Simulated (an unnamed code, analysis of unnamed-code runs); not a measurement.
**The self-interstitial O_i (6-fold void) in SiO2 (P3_121) at charge −2**

One charge state (−2) of a self-interstitial in SiO2 (P3_121), run in a cell of 72 host atoms with 1 O put in.

Main program and level: unnamed code; plane-wave PAW DFT, PBE; relaxation and single points of a defect supercell at fixed charge in a uniform background.

## (1) The starting structure

The cell holds 73 atoms: 24 Si and 49 O. Its edges and angles: a = 10.042 Å, b = 10.042 Å, c = 11.019 Å, α = 90.0°, β = 90.0°, γ = 120.0°. It derives from SiO2 (space group P3_121). Nearest the centre at fractional (0.497, 0.163, 0.100): O73 at 0.00 Å, O8 at 2.17 Å, O23 at 2.30 Å, O43 at 2.31 Å, O42 at 2.33 Å, Si3 at 2.39 Å, O49 at 2.51 Å, O18 at 2.55 Å. The cell carries charge −2.

Screening for the image-charge correction: ε∞ = (2.49, 2.49, 2.52), ε0 = (4.64, 4.64, 4.86), computed on the host (DFPT, PBEsol, on the r2SCAN cell), and a cell off the functional's own equilibrium shifts the ionic part.

The cell's shortest repeat is 10.0 Å.

The total moment is held at 2 μB.

## (2) Relaxing the atoms, PBE

Each atom starts 0.05 Å or so off its site in a random direction. Forces are taken at the zone centre alone. The cell holds 2 electrons more than the neutral one, with a uniform background that keeps it neutral on the whole. The moment is locked at 2 μB to get this spin state; other moments, where tried, are runs of their own.

qm2_M2.relax_smeared/input.yaml

```yaml
crystal:
  lattice:
    - [10.04161212, 0.0, 0.0]
    - [-5.02080606, 8.69629119, 0.0]
    - [0.0, 0.0, 11.01850023]
  atoms:
    - { symbol: Si, position: [0.26176461, 0.26176461, 0.0] }
    - { symbol: Si, position: [0.0, 0.23823539, 0.33333333] }
    - { symbol: Si, position: [0.23823539, 0.0, 0.16666667] }
    - { symbol: O, position: [0.1279374, 0.20722399, 0.39723509] }
    - { symbol: O, position: [0.29277601, 0.42071341, 0.06390176] }
    - { symbol: O, position: [0.07928659, 0.3720626, 0.23056842] }
    - { symbol: O, position: [0.20722399, 0.1279374, 0.10276491] }
    - { symbol: O, position: [0.3720626, 0.07928659, 0.26943158] }
    - { symbol: O, position: [0.42071341, 0.29277601, 0.43609824] }
    - { symbol: Si, position: [0.26176461, 0.26176461, 0.5] }
    - { symbol: Si, position: [0.0, 0.23823539, 0.83333333] }
    - { symbol: Si, position: [0.23823539, 0.0, 0.66666667] }
    - { symbol: O, position: [0.1279374, 0.20722399, 0.89723509] }
    - { symbol: O, position: [0.29277601, 0.42071341, 0.56390176] }
    - { symbol: O, position: [0.07928659, 0.3720626, 0.73056842] }
    - { symbol: O, position: [0.20722399, 0.1279374, 0.60276491] }
    - { symbol: O, position: [0.3720626, 0.07928659, 0.76943158] }
    - { symbol: O, position: [0.42071341, 0.29277601, 0.93609824] }
    - { symbol: Si, position: [0.26176461, 0.76176461, 0.0] }
    - { symbol: Si, position: [0.0, 0.73823539, 0.33333333] }
    - { symbol: Si, position: [0.23823539, 0.5, 0.16666667] }
    - { symbol: O, position: [0.1279374, 0.70722399, 0.39723509] }
    - { symbol: O, position: [0.29277601, 0.92071341, 0.06390176] }
    - { symbol: O, position: [0.07928659, 0.8720626, 0.23056842] }
    - { symbol: O, position: [0.20722399, 0.6279374, 0.10276491] }
    - { symbol: O, position: [0.3720626, 0.57928659, 0.26943158] }
    - { symbol: O, position: [0.42071341, 0.79277601, 0.43609824] }
    - { symbol: Si, position: [0.26176461, 0.76176461, 0.5] }
    - { symbol: Si, position: [0.0, 0.73823539, 0.83333333] }
    - { symbol: Si, position: [0.23823539, 0.5, 0.66666667] }
    - { symbol: O, position: [0.1279374, 0.70722399, 0.89723509] }
    - { symbol: O, position: [0.29277601, 0.92071341, 0.56390176] }
    - { symbol: O, position: [0.07928659, 0.8720626, 0.73056842] }
    - { symbol: O, position: [0.20722399, 0.6279374, 0.60276491] }
    - { symbol: O, position: [0.3720626, 0.57928659, 0.76943158] }
    - { symbol: O, position: [0.42071341, 0.79277601, 0.93609824] }
    - { symbol: Si, position: [0.76176461, 0.26176461, 0.0] }
    - { symbol: Si, position: [0.5, 0.23823539, 0.33333333] }
    - { symbol: Si, position: [0.73823539, 0.0, 0.16666667] }
    - { symbol: O, position: [0.6279374, 0.20722399, 0.39723509] }
    - { symbol: O, position: [0.79277601, 0.42071341, 0.06390176] }
    - { symbol: O, position: [0.57928659, 0.3720626, 0.23056842] }
    - { symbol: O, position: [0.70722399, 0.1279374, 0.10276491] }
    - { symbol: O, position: [0.8720626, 0.07928659, 0.26943158] }
    - { symbol: O, position: [0.92071341, 0.29277601, 0.43609824] }
    - { symbol: Si, position: [0.76176461, 0.26176461, 0.5] }
    - { symbol: Si, position: [0.5, 0.23823539, 0.83333333] }
    - { symbol: Si, position: [0.73823539, 0.0, 0.66666667] }
    - { symbol: O, position: [0.6279374, 0.20722399, 0.89723509] }
    - { symbol: O, position: [0.79277601, 0.42071341, 0.56390176] }
    - { symbol: O, position: [0.57928659, 0.3720626, 0.73056842] }
    - { symbol: O, position: [0.70722399, 0.1279374, 0.60276491] }
    - { symbol: O, position: [0.8720626, 0.07928659, 0.76943158] }
    - { symbol: O, position: [0.92071341, 0.29277601, 0.93609824] }
    - { symbol: Si, position: [0.76176461, 0.76176461, 0.0] }
    - { symbol: Si, position: [0.5, 0.73823539, 0.33333333] }
    - { symbol: Si, position: [0.73823539, 0.5, 0.16666667] }
    - { symbol: O, position: [0.6279374, 0.70722399, 0.39723509] }
    - { symbol: O, position: [0.79277601, 0.92071341, 0.06390176] }
    - { symbol: O, position: [0.57928659, 0.8720626, 0.23056842] }
    - { symbol: O, position: [0.70722399, 0.6279374, 0.10276491] }
    - { symbol: O, position: [0.8720626, 0.57928659, 0.26943158] }
    - { symbol: O, position: [0.92071341, 0.79277601, 0.43609824] }
    - { symbol: Si, position: [0.76176461, 0.76176461, 0.5] }
    - { symbol: Si, position: [0.5, 0.73823539, 0.83333333] }
    - { symbol: Si, position: [0.73823539, 0.5, 0.66666667] }
    - { symbol: O, position: [0.6279374, 0.70722399, 0.89723509] }
    - { symbol: O, position: [0.79277601, 0.92071341, 0.56390176] }
    - { symbol: O, position: [0.57928659, 0.8720626, 0.73056842] }
    - { symbol: O, position: [0.70722399, 0.6279374, 0.60276491] }
    - { symbol: O, position: [0.8720626, 0.57928659, 0.76943158] }
    - { symbol: O, position: [0.92071341, 0.79277601, 0.93609824] }
    - { symbol: O, position: [0.496901, 0.162989, 0.099574] }
  host:
    repeats: [2, 2, 2]
    atoms:
      - { symbol: Si, position: [0.52352922, 0.52352922, 0.0] }
      - { symbol: Si, position: [0.0, 0.47647078, 0.66666667] }
      # ... 7 more atoms of the perfect host
total_charge: -2
basis:
  ecutwfc: 420
  xc_grid: 2
hamiltonian:
  xc: pbe
  pseudopotentials: { kind: paw, paw: { folder: soft_1 } }
kpoints:
  mp_grid: { grid: [1, 1, 1] }
magnetization:
  spin_polarized: true
  initial_magnetization: 2
  spin_locking: { lock_magnetization: hard }
scf:
  occupations: { method: fermi_dirac, width: 0.01 }
  max_iter: 100
output:
  forces: true
  charged_corrections:
    epsilon: [2.49, 2.49, 2.52]
    static_epsilon: [4.64, 4.64, 4.86]
    defect_position: [0.496901, 0.162989, 0.099574]
relax:
  f_tol: 0.01
  max_steps: 80
  random_displacement: { amplitude: 0.05, seed: 7677 }
checkpoint:
  write: "../qm2_M2.relax_smeared.run"
  compress: false
  write_wavefunctions: true
  write_every: 100000
```

Run with:

```bash
> dft run input.yaml --threads 4 --pin off --max-ram 7536MiB --backend cpu --events-out ev --progress --plain --runs-dir out
```

Numbers of over 12 decimals in the logs are rounded to 6 here.

Output:

```text
[... repeated set-up lines and file paths are left out, and long positions are rounded to six places ...]
Engine: dft, aarch64-unknown-linux-gnu
Pseudopotentials: kind: paw
Pseudopotential: Si, paw, valence charge 4, recommended cutoff 420 eV (normal), soft_1/Si.paw
Pseudopotential: O, paw, valence charge 6, recommended cutoff 420 eV (normal), soft_1/O.paw
Functional definition: PBE
  parameter kappa = 0.804
  parameter beta = 0.066725
  exchange = pbe_x(kappa = kappa, mu = beta*pi^2/3)
  correlation = pbe_c(beta = beta)
Crystal: 73 atoms, lattice volume = 962.188 Å³
Basis set: ecut = 420 eV, 18793 PW (Γ), exchange–correlation on 144×144×150 points (8 copies of the dense FFT grid, shifted against one another)
Bands: 270, of which v1, the nominal top of the filled ones, is band 196 counted from 1 (195 counted from 0)
Symmetry: 1 space group operations
k-points: 1
Non-local potential: Si, projectors of the file, l = 0: 2, l = 1: 2, l = 2: 1
Non-local potential: O, projectors of the file, l = 0: 2, l = 1: 2, l = 2: 1
PAW form: soft (Blöchl's): semilocal exchange-correlation on the pseudo side does not see the compensation charge
PAW one-centre angular grid: Si, 110 points (default); XC on 64 Gauss nodes
PAW one-centre angular grid: O, 110 points (default); XC on 64 Gauss nodes
Initial density: superposition of atomic densities (chi_scale 0.1, normalization cell, long waves kept (reshape's long-wave potential 0.18 eV rms))
Starting moments: Σ|m| = 2 μB on 73 of 73 sites
Initial wavefunctions: pseudopotential atomic-orbital guess
Functional: x = pbe(κ = 0.804, μ = 0.219515), c = pbe(β = 0.066725)
SCF iter   1: F=—  HF=-43156.122402 eV  |F-HF|=—  |Δ(HF+E_count)|=         —  Δρ=6.24e-2 (↑6.01e-2 ↓6.24e-2)  dr2=1.26e2  dr2_m=1.10e0  M=2.000 μB ∫|m|=2.005 μB  β_m=0.30  ethr=3.10e-3  ⟨swp⟩=6.0  Hψ=2410  notcnv=0  defer=51
preconditioner: auto → Resta (q_TF=auto, 2.349 Å⁻¹)  ε∞=3.2  [insulator: Δε(μ)=0.105 eV  Ē_g=13.920 eV  σ=0.010 eV  W_gap=0.99  n_scr=212 (ndim 8)  ℏωp=20.6 eV  f_vac=0.016  D(μ)=1.03/eV (n_scr^D=0)  ε∞_Penn≈3.2]
spin=Collinear: Resta preconditioning applied to the charge; magnetization (m = ρ↑ − ρ↓) channel mixes plain (no charge-response kernel on spin).
SCF iter   2: F=—  HF=-43128.377574 eV  |F-HF|=—  |Δ(HF+E_count)|=    2.77e1  Δρ=3.05e-2 (↑2.85e-2 ↓3.05e-2)  dr2=2.91e1  dr2_m=5.54e-1  M=2.000 μB ∫|m|=2.013 μB  β_m=0.42  ethr=3.10e-3  ⟨swp⟩=3.0  Hψ=1034  notcnv=0  defer=136
SCF iter   3: F=—  HF=-43122.695904 eV  |F-HF|=—  |Δ(HF+E_count)|=    5.68e0  Δρ=1.29e-2 (↑1.21e-2 ↓1.29e-2)  dr2=2.70e0  dr2_m=1.10e-1  M=2.000 μB ∫|m|=2.049 μB  β_m=0.69  ethr=3.10e-3  ⟨swp⟩=2.5  Hψ=895  notcnv=0  defer=136
SCF iter   4: F=—  HF=-43122.890103 eV  |F-HF|=—  |Δ(HF+E_count)|=   1.94e-1  Δρ=1.88e-3 (↑1.88e-3 ↓1.46e-3)  dr2=1.04e-1  dr2_m=1.21e-3  M=2.000 μB ∫|m|=2.080 μB  β_m=0.67  ethr=6.88e-4  ⟨swp⟩=2.0  Hψ=821  notcnv=0  defer=136
SCF iter   5: F=—  HF=-43122.908955 eV  |F-HF|=—  |Δ(HF+E_count)|=   1.89e-2  Δρ=8.81e-4 (↑6.98e-4 ↓8.81e-4)  dr2=2.01e-2  dr2_m=5.18e-4  M=2.000 μB ∫|m|=2.078 μB  β_m=0.72  ethr=2.66e-5  ⟨swp⟩=3.5  Hψ=831  notcnv=0  defer=136
SCF iter   6: F=—  HF=-43122.923420 eV  |F-HF|=—  |Δ(HF+E_count)|=   1.45e-2  Δρ=3.74e-4 (↑2.81e-4 ↓3.74e-4)  dr2=2.83e-3  dr2_m=1.87e-4  M=2.000 μB ∫|m|=2.077 μB  β_m=0.86  ethr=5.12e-6  ⟨swp⟩=3.0  Hψ=829  notcnv=0  defer=136
SCF iter   7: F=—  HF=-43122.927763 eV  |F-HF|=—  |Δ(HF+E_count)|=   4.34e-3  Δρ=2.72e-4 (↑1.59e-4 ↓2.72e-4)  dr2=8.28e-4  dr2_m=1.34e-4  M=2.000 μB ∫|m|=2.076 μB  β_m=0.82  ethr=7.21e-7  ⟨swp⟩=2.0  Hψ=762  notcnv=0  defer=136
SCF iter   8: F=—  HF=-43122.927271 eV  |F-HF|=—  |Δ(HF+E_count)|=   4.92e-4  Δρ=1.96e-4 (↑5.27e-5 ↓1.96e-4)  dr2=1.68e-4  dr2_m=9.57e-5  M=2.000 μB ∫|m|=2.076 μB  β_m=0.91  ethr=2.11e-7  ⟨swp⟩=2.0  Hψ=799  notcnv=0  defer=136
SCF iter   9: F=—  HF=-43122.927487 eV  |F-HF|=—  |Δ(HF+E_count)|=   2.16e-4  Δρ=1.30e-4 (↑3.17e-5 ↓1.30e-4)  dr2=7.39e-5  dr2_m=4.34e-5  M=2.000 μB ∫|m|=2.076 μB  β_m=0.95  ethr=4.28e-8  ⟨swp⟩=3.0  Hψ=907  notcnv=0  defer=136
SCF iter  10: F=—  HF=-43122.927629 eV  |F-HF|=—  |Δ(HF+E_count)|=   1.42e-4  Δρ=7.90e-5 (↑5.73e-5 ↓7.90e-5)  dr2=9.40e-5  dr2_m=8.19e-6  M=2.000 μB ∫|m|=2.076 μB  β_m=0.84  ethr=1.89e-8  ⟨swp⟩=3.5  Hψ=948  notcnv=0  defer=136
SCF iter  11: F=—  HF=-43122.927630 eV  |F-HF|=—  |Δ(HF+E_count)|=   4.91e-7  Δρ=2.91e-5 (↑1.77e-5 ↓2.91e-5)  dr2=1.14e-5  dr2_m=1.36e-6  M=2.000 μB ∫|m|=2.076 μB  β_m=0.92  ethr=1.89e-8  ⟨swp⟩=3.0  Hψ=947  notcnv=0  defer=136
SCF iter  12: F=-43122.927649 eV  HF=-43122.927649 eV  |F-HF|=1.49e-7  |Δ(HF+E_count)|=   1.96e-5  Δρ=8.20e-6 (↑7.50e-6 ↓8.20e-6)  dr2=1.55e-6  dr2_m=5.95e-8  M=2.000 μB ∫|m|=2.076 μB  ethr=6.38e-10  ⟨swp⟩=5.0  Hψ=1633  notcnv=0
SCF 1 converged in 12 iterations: F = -43122.927649 eV  dr2 = 1.55e-6
  greatest PAW one-centre occupation: 0.886 electrons in one spin orbital (limit 2), on the O atom at site 72 (counted from 0), in its partial waves of l = 0
relax step   1: F+E_penalty+E_count = -43122.92764944 eV  Δ(F+E_penalty+E_count) = +0.000e0 eV  max|allowed force component| = 4.652e0 eV/Å  Δτ_max = 0.0000 Å  (12 SCF iters, dr2 threshold 2.50e-6 eV, accepted)
[... the SCF cycles and remarks between the steps are left out from here to the last step ...]
relax step   2: F+E_penalty+E_count = -43125.25342397 eV  Δ(F+E_penalty+E_count) = -2.326e0 eV  max|allowed force component| = 3.241e0 eV/Å  Δτ_max = 0.1949 Å  (17 SCF iters, dr2 threshold 1.00e-4 eV, accepted)
relax step   3: F+E_penalty+E_count = -43127.33450387 eV  Δ(F+E_penalty+E_count) = -2.081e0 eV  max|allowed force component| = 1.651e0 eV/Å  Δτ_max = 0.2000 Å  (10 SCF iters, dr2 threshold 1.00e-4 eV, accepted)
relax step   4: F+E_penalty+E_count = -43127.96156353 eV  Δ(F+E_penalty+E_count) = -6.271e-1 eV  max|allowed force component| = 6.262e-1 eV/Å  Δτ_max = 0.2000 Å  (11 SCF iters, dr2 threshold 1.00e-4 eV, accepted)
relax step   5: F+E_penalty+E_count = -43128.05152440 eV  Δ(F+E_penalty+E_count) = -8.996e-2 eV  max|allowed force component| = 1.530e0 eV/Å  Δτ_max = 0.1606 Å  (8 SCF iters, dr2 threshold 5.64e-5 eV, accepted)
relax step   6: F+E_penalty+E_count = -43128.27151362 eV  Δ(F+E_penalty+E_count) = -2.200e-1 eV  max|allowed force component| = 5.949e-1 eV/Å  Δτ_max = 0.1889 Å  (8 SCF iters, dr2 threshold 1.00e-4 eV, accepted)
relax step   7: F+E_penalty+E_count = -43128.30886643 eV  Δ(F+E_penalty+E_count) = -3.735e-2 eV  max|allowed force component| = 7.897e-1 eV/Å  Δτ_max = 0.2000 Å  (9 SCF iters, dr2 threshold 5.35e-5 eV, accepted)
[...]
relax step  17: F+E_penalty+E_count = -43128.65619272 eV  Δ(F+E_penalty+E_count) = -1.633e-2 eV  max|allowed force component| = 2.086e-1 eV/Å  Δτ_max = 0.1000 Å  (9 SCF iters, dr2 threshold 5.71e-7 eV, accepted)
relax step  18: F+E_penalty+E_count = -43128.68638553 eV  Δ(F+E_penalty+E_count) = -3.019e-2 eV  max|allowed force component| = 2.319e-1 eV/Å  Δτ_max = 0.0739 Å  (8 SCF iters, dr2 threshold 5.96e-6 eV, accepted)
relax step  19: F+E_penalty+E_count = -43128.72075110 eV  Δ(F+E_penalty+E_count) = -3.437e-2 eV  max|allowed force component| = 2.413e-1 eV/Å  Δτ_max = 0.0650 Å  (7 SCF iters, dr2 threshold 5.38e-5 eV, accepted)
relax step  20: F+E_penalty+E_count = -43128.56153440 eV  Δ(F+E_penalty+E_count) = +1.592e-1 eV  max|allowed force component| = 1.791e0 eV/Å  Δτ_max = 0.1946 Å  (7 SCF iters, dr2 threshold 5.82e-5 eV, rejected (line search))
relax step  21: F+E_penalty+E_count = -43128.75791682 eV  Δ(F+E_penalty+E_count) = -3.717e-2 eV  max|allowed force component| = 1.329e-1 eV/Å  Δτ_max = 0.0973 Å  (9 SCF iters, accepted)
relax step  22: F+E_penalty+E_count = -43128.76410734 eV  Δ(F+E_penalty+E_count) = -6.191e-3 eV  max|allowed force component| = 1.009e-1 eV/Å  Δτ_max = 0.0500 Å  (7 SCF iters, dr2 threshold 5.35e-6 eV, accepted)
relax step  23: F+E_penalty+E_count = -43128.76567325 eV  Δ(F+E_penalty+E_count) = -1.566e-3 eV  max|allowed force component| = 4.620e-2 eV/Å  Δτ_max = 0.0159 Å  (7 SCF iters, dr2 threshold 3.09e-6 eV, accepted)
relax step  24: F+E_penalty+E_count = -43128.76584603 eV  Δ(F+E_penalty+E_count) = -1.728e-4 eV  max|allowed force component| = 1.993e-2 eV/Å  Δτ_max = 0.0066 Å  (6 SCF iters, dr2 threshold 4.47e-7 eV, accepted)
relax step  25: F+E_penalty+E_count = -43128.76588875 eV  Δ(F+E_penalty+E_count) = -4.272e-5 eV  max|allowed force component| = 1.012e-2 eV/Å  Δτ_max = 0.0039 Å  (6 SCF iters, accepted)
SCF iter   1: F=—  HF=-43128.766514 eV  |F-HF|=—  |Δ(HF+E_count)|=         —  Δρ=5.94e-5 (↑3.71e-5 ↓5.94e-5)  dr2=2.17e-5  dr2_m=1.19e-5  M=2.000 μB ∫|m|=2.077 μB  β_m=0.30  ethr=5.18e-8  ⟨swp⟩=5.0  Hψ=1520  notcnv=0  defer=136
SCF iter   2: F=—  HF=-43128.765893 eV  |F-HF|=—  |Δ(HF+E_count)|=   6.21e-4  Δρ=4.27e-5 (↑2.69e-5 ↓4.27e-5)  dr2=1.09e-5  dr2_m=6.40e-6  M=2.000 μB ∫|m|=2.077 μB  β_m=0.65  ethr=5.53e-9  ⟨swp⟩=2.0  Hψ=917  notcnv=0  defer=136
SCF iter   3: F=—  HF=-43128.765897 eV  |F-HF|=—  |Δ(HF+E_count)|=   4.01e-6  Δρ=6.03e-6 (↑4.46e-6 ↓6.03e-6)  dr2=7.81e-7  dr2_m=3.38e-8  M=2.000 μB ∫|m|=2.077 μB  β_m=0.59  ethr=2.78e-9  ⟨swp⟩=2.0  Hψ=787  notcnv=0  defer=136
SCF iter   4: F=—  HF=-43128.765896 eV  |F-HF|=—  |Δ(HF+E_count)|=   9.73e-8  Δρ=2.76e-6 (↑1.61e-6 ↓2.76e-6)  dr2=1.18e-7  dr2_m=1.08e-8  M=2.000 μB ∫|m|=2.077 μB  β_m=0.62  ethr=1.99e-10  ⟨swp⟩=2.5  Hψ=788  notcnv=0  defer=136
SCF iter   5: F=-43128.765896 eV  HF=-43128.765896 eV  |F-HF|=3.76e-9  |Δ(HF+E_count)|=   3.38e-9  Δρ=8.00e-7 (↑8.00e-7 ↓7.91e-7)  dr2=1.68e-8  dr2_m=4.70e-10  M=2.000 μB ∫|m|=2.077 μB  ethr=2.55e-11  ⟨swp⟩=4.0  Hψ=1484  notcnv=0
SCF 26 converged in 5 iterations: F = -43128.765896 eV  dr2 = 1.68e-8
relax step  26: F+E_penalty+E_count = -43128.76589647 eV  Δ(F+E_penalty+E_count) = -7.722e-6 eV  max|allowed force component| = 3.363e-3 eV/Å  Δτ_max = 0.0016 Å  (5 SCF iters, accepted)
NSCF: frozen V_eff on 1 k-points
the band table was solved once a step of the walk had ended and its energy, with any forces and stress, was formed, with the checks that follow a solve (2680 applications of the Hamiltonian). They found nothing against the state; [...]
SCF converged after 5 iterations
Magnetization: 2.0000 μB (197.0000 up, 195.0000 down)
Absolute magnetization: 2.0780 μB (∫|ρ↑−ρ↓|, with the PAW one-centre terms)
Spin contamination: 0.0034 ħ² per cell (⟨S²⟩ above its minimum at these occupations)
Per-site moments (μB) at R_I (Å): [(0.00221462, 0.665307), (0.00267598, 0.671117), (0.00253197, 0.669030), [... 70 left out ...]
Free energy (F): -43128.765896 eV
Harris-Foulkes:  -43128.765896 eV  (|F-HF|=3.76e-9)
Internal energy: -43128.765896 eV  (E = F + TS)
E sigma→0 (E₀):  -43128.765896 eV
Fermi energy:    6.101003 (↑ 8.595958, ↓ 3.626538) eV
--- Per-component energies (eV) ---
  E_band       = -1803.973262
  E_kinetic    = 9497.828626
  E_local      = -24503.897014  (includes V_loc(G=0)·N_el)
  E_nonlocal   = 3086.613075
  E_hartree    = 9011.674082
  E_xc         = -4905.189199
  E_vxc        = -5679.107481  (∫ρ·V_xc dr)
  E_paw        = -20303.612526  (= ΣΔE_a)
  E_vpaw       = -2228.798447  (= ΣTr[D̂ρ^β])
  E_aug_tail   = 0.040678  (compensation charges beyond the density's cutoff)
  E_ewald      = -15012.223618
  E_smearing   = -0.000000  (= −TS)
  E_closure    = -0.000000  (closes the sum)
  E_deformation_potential = -22.590783  (in the stress; not in F)
  Σ components = -43128.765896   (vs F -43128.765896, Δ=0.00e0)
--- Forces (eV/Å), atoms counted from 1 ---
  atom   1  Si     0.00028855     0.00004658     0.00003094
  atom   2  Si     0.00001534    -0.00010291     0.00002606
  atom   3  Si     0.00031206    -0.00037009     0.00006086
  [... 4 atoms left out ...]
  atom   8  O      0.00011920     0.00006951     0.00022535
  [... 9 atoms left out ...]
  atom  18  O     -0.00042415     0.00012073     0.00020323
  [... 4 atoms left out ...]
  atom  23  O     -0.00020185    -0.00011554     0.00036045
  [... 13 atoms left out ...]
  atom  37  Si    -0.00069665     0.00154789    -0.00262244
  atom  38  Si    -0.00037954    -0.00002373    -0.00004236
  [... 3 atoms left out ...]
  atom  42  O      0.00005064    -0.00011726    -0.00004017
  atom  43  O      0.00041223    -0.00018683     0.00028286
  [... 5 atoms left out ...]
  atom  49  O      0.00143620     0.00336274    -0.00032964
  [... 23 atoms left out ...]
  atom  73  O     -0.00224371    -0.00223216     0.00251702
  max |Σ_I F_I| component: 2.70e-5 eV/Å
--- Charged-cell corrections in eV (Makov–Payne, q = -2.000 e, ε = [4.640, 4.640, 4.860]) ---
  F (periodic)     = -43128.765896  (uncorrected; the corrections below are reported, never added to it)
  E_corr1          = +1.758662  (monopole, q²α_M/2ε̄L, of the cell on which ε is isotropic)
  F Makov-Payne    = -43127.007235  (F + E_corr1; no measured alignment; for a localised charge, not one spread in a band: unchecked)
  no potential alignment in this run, which stands beside a crystal: run the host's input off dft write-host-input, and read the two finished runs by dft place-levels (neither reads a slab, a wire or a sheet, whose cell leaves a vacuum)
--- Band table (eV) ---
  k-point 0 ↑: bands = ["-17.1997", "-16.8057", "-16.7822", "-16.7743", [... 262 left out ...] "13.6690", "13.6897", "13.7190", "13.8456"]
  k-point 0 ↓: bands = ["-17.1758", "-16.7797", "-16.7627", "-16.7600", [... 262 left out ...] "13.7072", "13.7305", "13.7571", "13.8858"]
--- Relaxed structure (26 steps of the walk, 24 accepted, 0 SCFs on fresh bases) ---
  F+E_penalty+E_count = -43128.76589647 eV   max|allowed force component| = 3.363e-3 eV/Å
  atoms:
    - { symbol: Si, position: [0.270482, 0.263167, -0.004249] }
    - { symbol: Si, position: [-0.005992, 0.229104, 0.340546] }
    - { symbol: Si, position: [0.236380, -0.001674, 0.167977] }
    [... 4 atoms left out ...]
    - { symbol: O, position: [0.371575, 0.080462, 0.269842] }
    [... 9 atoms left out ...]
    - { symbol: O, position: [0.432045, 0.303248, 0.934178] }
    [... 4 atoms left out ...]
    - { symbol: O, position: [0.281629, 0.905004, 0.071705] }
    [... 13 atoms left out ...]
    - { symbol: Si, position: [0.749074, 0.253467, -0.001315] }
    - { symbol: Si, position: [0.497707, 0.240113, 0.334860] }
    [... 3 atoms left out ...]
    - { symbol: O, position: [0.579790, 0.375415, 0.233854] }
    - { symbol: O, position: [0.726793, 0.147324, 0.124703] }
    [... 5 atoms left out ...]
    - { symbol: O, position: [0.713620, 0.302298, 0.847120] }
    [... 23 atoms left out ...]
    - { symbol: O, position: [0.560249, 0.136828, -0.042226] }
```

It took 9.4 min on 4 threads of Arm Neoverse N1, shared host; peak memory 1.7 GiB.

[end of part 1 of 2]

[Logs are printed without paths, hosts, clocks, repeated set-up lines and the standing remarks that a program may print on its own settings, such as how far it seeks lower states.]

[Hosts, paths, dates, database ids (printed as entryN), source tags and the programs' standing remarks are cut or masked in the printed files.]

[A defect's name tells the site on which it was built; relaxed atoms can leave that site.]

[For some hosts the program warned that the k-mesh of the response run may be too coarse for force constants and the static dielectric constant; such warnings are not shown here.]
